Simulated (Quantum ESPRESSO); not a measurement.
# Monolayer H-MoTe2, strain +1 %: surface electronic structure, part 3 of 5

Aim: the bands that angle-resolved photoemission would see on monolayer H-MoTe2, strain +1 %, and the vacuum level. Spin–orbit coupling is left out of the bands unless a step names it.

Quantum ESPRESSO 7.5; DFT, PBEsol, plane waves, ultrasoft GBRV pseudopotentials, scalar-relativistic.

So far, gap on the k-mesh (eV): step 3 (relaxation) 1.04.

**4. Self-consistent run**

The self-consistent run comes first.

File scf.in:

```
&control
  calculation = 'scf'
  prefix = 'pes'
  outdir = './tmp'
  pseudo_dir = './pp'
  tprnfor = .true.
/
&system
  ibrav = 0
  nat = 3
  ntyp = 2
  ecutwfc = 40.0
  ecutrho = 200.0
  occupations = 'smearing'
  nbnd = 21
  smearing = 'fd'
  degauss = 0.00147
/
&electrons
  conv_thr = 1.8e-08
  mixing_beta = 0.3
  electron_maxstep = 120
  mixing_mode = 'local-TF'
/
ATOMIC_SPECIES
Te 127.6000 te_pbesol_v1.uspp.F.UPF
Mo 95.9500 mo_pbesol_v1.uspp.F.UPF
CELL_PARAMETERS angstrom
 3.553382090 0.000000000 0.000000000
 -1.776691050 3.077317730 0.000000000
 0.000000000 0.000000000 18.605188820
ATOMIC_POSITIONS crystal
Te 0.666666670 0.333333330 0.595800340
Mo 0.333333330 0.666666670 0.500000000
Te 0.666666670 0.333333330 0.404199660
K_POINTS automatic
12 12 1 0 0 0
```

On the command line:

```sh
OMP_NUM_THREADS=1 mpirun -n 4 pw.x -nk 4 -in scf.in > scf.out
```

Log:

```text
[banner, memory and clock lines left out]
Program PWSCF v.7.5 starts

          URL

     Message from routine setup:
     using ibrav=0 with symmetry is DISCOURAGED, use correct ibrav instead

     G-vector sticks info

     bravais-lattice index     =            0
     lattice parameter (alat)  =       6.7149  a.u.
     unit-cell volume          =    1372.9191 (a.u.)^3
     number of atoms/cell      =            3
     number of atomic types    =            2
     number of electrons       =        26.00
     number of Kohn-Sham states=           21
     kinetic-energy cutoff     =      40.0000  Ry
     charge density cutoff     =     200.0000  Ry
     scf convergence threshold =      1.8E-08
     mixing beta               =       0.3000
     number of iterations used =            8  local-TF  mixing
     Exchange-correlation= SLA  PW   PSX  PSC
                           (   1   4  10   8   0   0   0)

     celldm(1)=   6.714919  celldm(2)=   0.000000  celldm(3)=   0.000000
     celldm(4)=   0.000000  celldm(5)=   0.000000  celldm(6)=   0.000000

     crystal axes: (cart. coord. in units of alat)
               a(1) = (   1.000000   0.000000   0.000000 )
               a(2) = (  -0.500000   0.866025   0.000000 )
               a(3) = (   0.000000   0.000000   5.235910 )

     reciprocal axes: (cart. coord. in units 2 pi/alat)
               b(1) = (  1.000000  0.577351 -0.000000 )
               b(2) = (  0.000000  1.154701  0.000000 )
               b(3) = (  0.000000 -0.000000  0.190989 )

     PseudoPot. # 1 for Te read from file:
     ./pp/te_pbesol_v1.uspp.F.UPF
     Pseudo is Ultrasoft + core correction, Zval =  6.0
     Generated by new atomic code, or converted to UPF format
     Using radial grid of  891 points,  5 beta functions with:
                l(1) =   0
                l(2) =   0
                l(3) =   1
                l(4) =   1
                l(5) =   2
     Q(r) pseudized with  6 coefficients,  rinner =    1.800   1.800   1.800
                                                       1.800   1.800

     PseudoPot. # 2 for Mo read from file:
     ./pp/mo_pbesol_v1.uspp.F.UPF
     Pseudo is Ultrasoft + core correction, Zval = 14.0
     Generated by new atomic code, or converted to UPF format
     Using radial grid of  889 points,  6 beta functions with:
                l(1) =   0
                l(2) =   0
                l(3) =   1
                l(4) =   1
                l(5) =   2
                l(6) =   2
     Q(r) pseudized with  6 coefficients,  rinner =    1.000   1.000   1.000
                                                       1.000   1.000

     atomic species   valence    mass     pseudopotential
     Te                6.00   127.60000     Te( 1.00)
     Mo               14.00    95.95000     Mo( 1.00)

     12 Sym. Ops. (no inversion) found

   Cartesian axes

     site n.     atom                  positions (alat units)
         1        Te     tau(   1) = (   0.5000000   0.2886750   3.1195570  )
         2        Mo     tau(   2) = (  -0.0000000   0.5773500   2.6179550  )
         3        Te     tau(   3) = (   0.5000000   0.2886750   2.1163530  )

     number of k points=    19  Fermi-Dirac smearing, width (Ry)=  0.0015
                       cart. coord. in units 2pi/alat
        k(    1) = (   0.0000000   0.0000000   0.0000000), wk =   0.0138889
        k(    2) = (   0.0000000   0.0962251   0.0000000), wk =   0.0833333
        k(    3) = (   0.0000000   0.1924502   0.0000000), wk =   0.0833333
        k(    4) = (   0.0000000   0.2886753   0.0000000), wk =   0.0833333
        k(    5) = (   0.0000000   0.3849004   0.0000000), wk =   0.0833333
        k(    6) = (   0.0000000   0.4811254   0.0000000), wk =   0.0833333
        k(    7) = (   0.0000000  -0.5773505   0.0000000), wk =   0.0416667
        k(    8) = (   0.0833333   0.1443376   0.0000000), wk =   0.0833333
        k(    9) = (   0.0833333   0.2405627   0.0000000), wk =   0.1666667
        k(   10) = (   0.0833333   0.3367878   0.0000000), wk =   0.1666667
        k(   11) = (   0.0833333   0.4330129   0.0000000), wk =   0.1666667
        k(   12) = (   0.0833333   0.5292380   0.0000000), wk =   0.1666667
        k(   13) = (   0.1666667   0.2886753   0.0000000), wk =   0.0833333
        k(   14) = (   0.1666667   0.3849004   0.0000000), wk =   0.1666667
        k(   15) = (   0.1666667   0.4811254   0.0000000), wk =   0.1666667
        k(   16) = (   0.1666667   0.5773505   0.0000000), wk =   0.0833333
        k(   17) = (   0.2500000   0.4330129   0.0000000), wk =   0.0833333
        k(   18) = (   0.2500000   0.5292380   0.0000000), wk =   0.1666667
        k(   19) = (   0.3333333   0.5773505   0.0000000), wk =   0.0277778

     Dense  grid:    65487 G-vectors     FFT dimensions: (  32,  32, 160)

     Smooth grid:    47163 G-vectors     FFT dimensions: (  27,  27, 144)

     Initial potential from superposition of free atoms

     starting charge      25.9986, renormalised to      26.0000

     negative rho (up, down):  2.344E-03 0.000E+00
     Starting wfcs are   21 randomized atomic wfcs

     per-process dynamical memory:    53.7 Mb

     Self-consistent Calculation

     iteration #  1     ecut=    40.00 Ry     beta= 0.30
     Davidson diagonalization with overlap
     ethr =  1.00E-02,  avg # of iterations =  6.5

     negative rho (up, down):  1.191E-03 0.000E+00

     total energy              =    -192.27717206 Ry
     estimated scf accuracy    <       0.54962855 Ry

     iteration #  2     ecut=    40.00 Ry     beta= 0.30
     Davidson diagonalization with overlap
     ethr =  2.11E-03,  avg # of iterations =  1.0

     negative rho (up, down):  3.455E-04 0.000E+00

     total energy              =    -192.25487882 Ry
     estimated scf accuracy    <       0.20760237 Ry

     iteration #  3     ecut=    40.00 Ry     beta= 0.30
     Davidson diagonalization with overlap
     ethr =  7.98E-04,  avg # of iterations =  1.9

     negative rho (up, down):  8.041E-05 0.000E+00

     total energy              =    -192.25679963 Ry
     estimated scf accuracy    <       0.03563504 Ry

     iteration #  4     ecut=    40.00 Ry     beta= 0.30
     Davidson diagonalization with overlap
     ethr =  1.37E-04,  avg # of iterations =  6.0

     negative rho (up, down):  2.458E-05 0.000E+00

     total energy              =    -192.25653118 Ry
     estimated scf accuracy    <       0.00836843 Ry

     iteration #  5     ecut=    40.00 Ry     beta= 0.30
     Davidson diagonalization with overlap
     ethr =  3.22E-05,  avg # of iterations =  4.1

     negative rho (up, down):  2.742E-05 0.000E+00

[...]
estimated scf accuracy    <       0.00206711 Ry

     iteration #  7     ecut=    40.00 Ry     beta= 0.30
     Davidson diagonalization with overlap
     ethr =  7.95E-06,  avg # of iterations =  2.1

     negative rho (up, down):  1.800E-03 0.000E+00

     total energy              =    -192.25694655 Ry
     estimated scf accuracy    <       0.00125543 Ry

     iteration #  8     ecut=    40.00 Ry     beta= 0.30
     Davidson diagonalization with overlap
     ethr =  4.83E-06,  avg # of iterations =  5.4

     negative rho (up, down):  1.402E-03 0.000E+00

     total energy              =    -192.25710216 Ry
     estimated scf accuracy    <       0.00063623 Ry

     iteration #  9     ecut=    40.00 Ry     beta= 0.30
     Davidson diagonalization with overlap
     ethr =  2.45E-06,  avg # of iterations =  1.6

     negative rho (up, down):  2.605E-03 0.000E+00

     total energy              =    -192.25718128 Ry
     estimated scf accuracy    <       0.00029143 Ry

     iteration # 10     ecut=    40.00 Ry     beta= 0.30
     Davidson diagonalization with overlap
     ethr =  1.12E-06,  avg # of iterations =  5.7

     negative rho (up, down):  2.352E-03 0.000E+00

     total energy              =    -192.25722140 Ry
     estimated scf accuracy    <       0.00002986 Ry

     iteration # 11     ecut=    40.00 Ry     beta= 0.30
     Davidson diagonalization with overlap
     ethr =  1.15E-07,  avg # of iterations =  2.0

     negative rho (up, down):  2.315E-03 0.000E+00

     total energy              =    -192.25723029 Ry
     estimated scf accuracy    <       0.00000484 Ry

     iteration # 12     ecut=    40.00 Ry     beta= 0.30
     Davidson diagonalization with overlap
     ethr =  1.86E-08,  avg # of iterations =  1.9

     negative rho (up, down):  2.328E-03 0.000E+00

     total energy              =    -192.25723070 Ry
     estimated scf accuracy    <       0.00000114 Ry

     iteration # 13     ecut=    40.00 Ry     beta= 0.30
     Davidson diagonalization with overlap
     ethr =  4.40E-09,  avg # of iterations =  1.0

     negative rho (up, down):  2.337E-03 0.000E+00

     total energy              =    -192.25723067 Ry
     estimated scf accuracy    <       0.00000040 Ry

     iteration # 14     ecut=    40.00 Ry     beta= 0.30
     Davidson diagonalization with overlap
     ethr =  1.54E-09,  avg # of iterations =  2.0

     negative rho (up, down):  2.338E-03 0.000E+00

     total energy              =    -192.25723079 Ry
     estimated scf accuracy    <       0.00000006 Ry

     iteration # 15     ecut=    40.00 Ry     beta= 0.30
     Davidson diagonalization with overlap
     ethr =  2.20E-10,  avg # of iterations =  2.1

     negative rho (up, down):  2.340E-03 0.000E+00

     End of self-consistent calculation

          k = 0.0000 0.0000 0.0000 (  5867 PWs)   bands (ev):

   -60.1675 -34.3378 -34.2327 -34.2327 -12.1832 -11.1822  -4.5438  -1.2822
    -1.2822  -1.1866  -0.4721  -0.4721   0.0787   3.5238   3.5238   3.8183
     3.8183   4.4611   4.9555   5.4586   6.5815

          k = 0.0000 0.0962 0.0000 (  5873 PWs)   bands (ev):

   -60.1669 -34.3361 -34.2408 -34.2346 -12.0891 -11.1180  -4.4408  -1.4998
    -1.4090  -1.2039  -0.6020  -0.3530   0.0647   3.1374   3.2710   3.6108
     3.6175   4.6073   5.0713   5.6314   6.9985

          k = 0.0000 0.1925 0.0000 (  5860 PWs)   bands (ev):

   -60.1654 -34.3314 -34.2628 -34.2398 -11.8163 -10.9321  -4.1573  -2.0726
    -1.8655  -0.9817  -0.9179  -0.3518  -0.0346   2.4507   2.6489   3.1366
     3.8209   4.9274   5.4048   5.9432   7.5936

          k = 0.0000 0.2887 0.0000 (  5848 PWs)   bands (ev):

   -60.1632 -34.3250 -34.2927 -34.2468 -11.3964 -10.6485  -3.8192  -2.8035
    -2.4873  -1.2849  -0.6560  -0.6410  -0.2904   2.0031   2.6251   2.7019
     4.0073   5.4155   5.9269   6.3507   7.3036

          k = 0.0000 0.3849 0.0000 (  5870 PWs)   bands (ev):

   -60.1611 -34.3224 -34.3186 -34.2538 -10.8965 -10.3180  -4.0332  -3.2190
    -3.0750  -1.6016  -0.9218  -0.4900  -0.3001   1.9614   2.2111   3.1231
     4.1204   5.8931   6.2275   6.4587   6.9214

          k = 0.0000 0.4811 0.0000 (  5872 PWs)   bands (ev):

   -60.1595 -34.3441 -34.3140 -34.2589 -10.4480 -10.0329  -4.6783  -3.8265
    -2.9461  -1.8102  -1.0661  -0.4020  -0.0176   1.9544   2.0923   3.5642
     4.1700   4.8662   6.3602   6.7106   7.3000

          k = 0.0000-0.5774 0.0000 (  5918 PWs)   bands (ev):

   -60.1589 -34.3520 -34.3122 -34.2608 -10.2563  -9.9158  -4.9617  -4.0640
    -2.9095  -1.8826  -1.1069  -0.2776   0.0905   1.8698   2.1901   3.7493
     4.1826   4.3419   6.3260   7.0054   7.2260

          k = 0.0833 0.1443 0.0000 (  5859 PWs)   bands (ev):

   -60.1659 -34.3329 -34.2554 -34.2385 -11.9056 -10.9928  -4.2464  -1.8822
    -1.7002  -1.0676  -0.9283  -0.2234   0.0103   2.6823   2.6979   3.2004
     3.7634   4.8304   5.2979   5.8654   7.4889

          k = 0.0833 0.2406 0.0000 (  5855 PWs)   bands (ev):

[...]
3.9267   5.2412   5.7343   6.2459   7.9454

          k = 0.0833 0.3368 0.0000 (  5867 PWs)   bands (ev):

[...]
4.0132   5.8124   6.3248   6.7310   6.9708

          k = 0.0833 0.4330 0.0000 (  5856 PWs)   bands (ev):

[...]
4.0096   5.5610   6.5840   6.8083   7.3910

          k = 0.0833 0.5292 0.0000 (  5873 PWs)   bands (ev):

[...]
3.9242   4.6328   6.9830   7.2303   7.4741

          k = 0.1667 0.2887 0.0000 (  5867 PWs)   bands (ev):

[...]
3.9742   5.7473   6.2529   6.7257   7.5670

          k = 0.1667 0.3849 0.0000 (  5857 PWs)   bands (ev):

[...]
4.0121   6.2476   6.6525   6.8623   7.3547

          k = 0.1667 0.4811 0.0000 (  5863 PWs)   bands (ev):

[...]
4.0999   5.3021   7.2530   7.2841   7.7626

          k = 0.1667 0.5774 0.0000 (  5870 PWs)   bands (ev):

   -60.1584 -34.3424 -34.3107 -34.2791 -10.1283  -9.8168  -4.6320  -4.0344
    -2.8374  -2.2445  -1.6809  -1.0991   0.2570   1.8237   2.4676   2.9157
     4.1580   4.7784   7.4004   7.5125   7.9969

          k = 0.2500 0.4330 0.0000 (  5865 PWs)   bands (ev):

   -60.1589 -34.3302 -34.3122 -34.2828 -10.3105  -9.9256  -4.1747  -3.7038
    -2.6789  -2.4185  -2.2333  -0.8913   0.1324   1.9050   2.2419   2.5456
     4.1930   5.8672   6.8362   7.3597   7.4305

          k = 0.2500 0.5292 0.0000 (  5878 PWs)   bands (ev):

   -60.1581 -34.3319 -34.3099 -34.2945 -10.0540  -9.7574  -4.2484  -4.0113
    -2.9084  -2.4292  -2.4111  -1.1292   0.3277   1.6845   2.4928   2.7132
     4.4071   5.2450   6.4037   7.6241   8.2531

          k = 0.3333 0.5774 0.0000 (  5847 PWs)   bands (ev):

   -60.1578 -34.3239 -34.3090 -34.3075  -9.9617  -9.6930  -4.0858  -3.9338
    -3.3833  -2.5019  -2.4731  -1.2171   0.4634   1.5100   2.3637   3.0017
     4.5631   5.4903   5.6174   7.8467   8.8653

     the Fermi energy is     0.9287 ev

!    total energy              =    -192.25723081 Ry
     estimated scf accuracy    <          1.0E-09 Ry
     smearing contrib. (-TS)   =      -0.00000000 Ry
     internal energy E=F+TS    =    -192.25723081 Ry

     The total energy is F=E-TS. E is the sum of the following terms:
     one-electron contribution =    -767.19505223 Ry
     hartree contribution      =     385.10100713 Ry
     xc contribution           =     -47.99497469 Ry
     ewald contribution        =     237.83178899 Ry

     convergence has been achieved in  15 iterations

     negative rho (up, down):  2.340E-03 0.000E+00

     Forces acting on atoms (cartesian axes, Ry/au):

     atom    1 type  1   force =    -0.00000000   -0.00000000    0.00330452
     atom    2 type  2   force =     0.00000000   -0.00000000    0.00000000
     atom    3 type  1   force =     0.00000000   -0.00000000   -0.00330452

     Total force =     0.004673     Total SCF correction =     0.000038

     XML data file, charge density, pseudopotentials, collected wavefunctions

                                        0.00s GPU  (     321 calls)
```

It took 27 s on 4 MPI ranks of Intel Xeon Platinum 8259CL at 2.50GHz (Skylake/Cascade Lake), shared host; 1.8 min of CPU time.

This step gave:

- free energy: -2615.7929 eV
- Fermi energy: 0.9287 eV
- gap on the k-mesh: 1.047 eV

**5. Planar potential and vacuum level**

pp.x writes the bare plus Hartree potential and average.x takes its planar mean, whose flat part in the vacuum is the vacuum level.

File pp.in:

```
&inputpp
  prefix = 'pes'
  outdir = './tmp'
  filplot = 'v.dat'
  plot_num = 11
/
```

File average.in:

```
1
v.dat
1.0
400
3
3.779
```

On the command line:

```sh
OMP_NUM_THREADS=1 pp.x -in pp.in > pp.out
OMP_NUM_THREADS=1 average.x < average.in > average.out
```

Log:

```text
[banner, memory and clock lines left out]
Program POST-PROC v.7.5 starts

          URL

     ./tmp/pes.save/

     IMPORTANT: XC functional enforced from input :
     Exchange-correlation= PBESOL
                           (   1   4  10   8   0   0   0)
     Any further DFT definition will be discarded
     Please, verify this is what you really want

     G-vector sticks info

     negative rho (up, down):  2.340E-03 0.000E+00

     Calling punch_plot, plot_num =  11
     Writing data to file  v.dat
     Message from routine chdens:
     namelist plot not found or invalid, exiting
```

The job ended after 3.5 s (1 MPI rank).

Numbers from this step:

| Item | Value |
| --- | --- |
| ionisation potential, upper face | 4.972 eV |
| upper vacuum level less the lowest empty level (Kohn–Sham affinity) | 3.926 eV |
| ionisation potential, lower face | 4.972 eV |

From the valence-band maximum. Table of planar mean, electrostatic potential by z:

```
z (Å)  planar mean, electrostatic potential (eV)
    0                                       4.97
    1                                       4.97
    2                                       4.97
    3                                       4.97
    4                                       4.97
    5                                       4.91
    6                                       4.03
    7                                       9.78
    8                                       10.3
    9                                      -16.0
   10                                      -5.72
   11                                       21.3
   12                                       1.03
   13                                       4.66
   14                                       4.95
   15                                       4.97
   16                                       4.97
   17                                       4.97
   18                                       4.97
```

[end of part 3 of 5]

[Logs are printed without paths, hosts, clocks, repeated set-up lines and the standing remarks that a program may print on its own settings, such as how far it seeks lower states.]

[Hosts, paths, dates, database ids (printed as entryN), source tags and the programs' standing remarks are cut or masked in the printed files.]

[Maps of the electrostatic potential energy from the unnamed code leave out the sawtooth potential of an applied field or a dipole correction, so their vacuum need not be flat; work functions include it.]
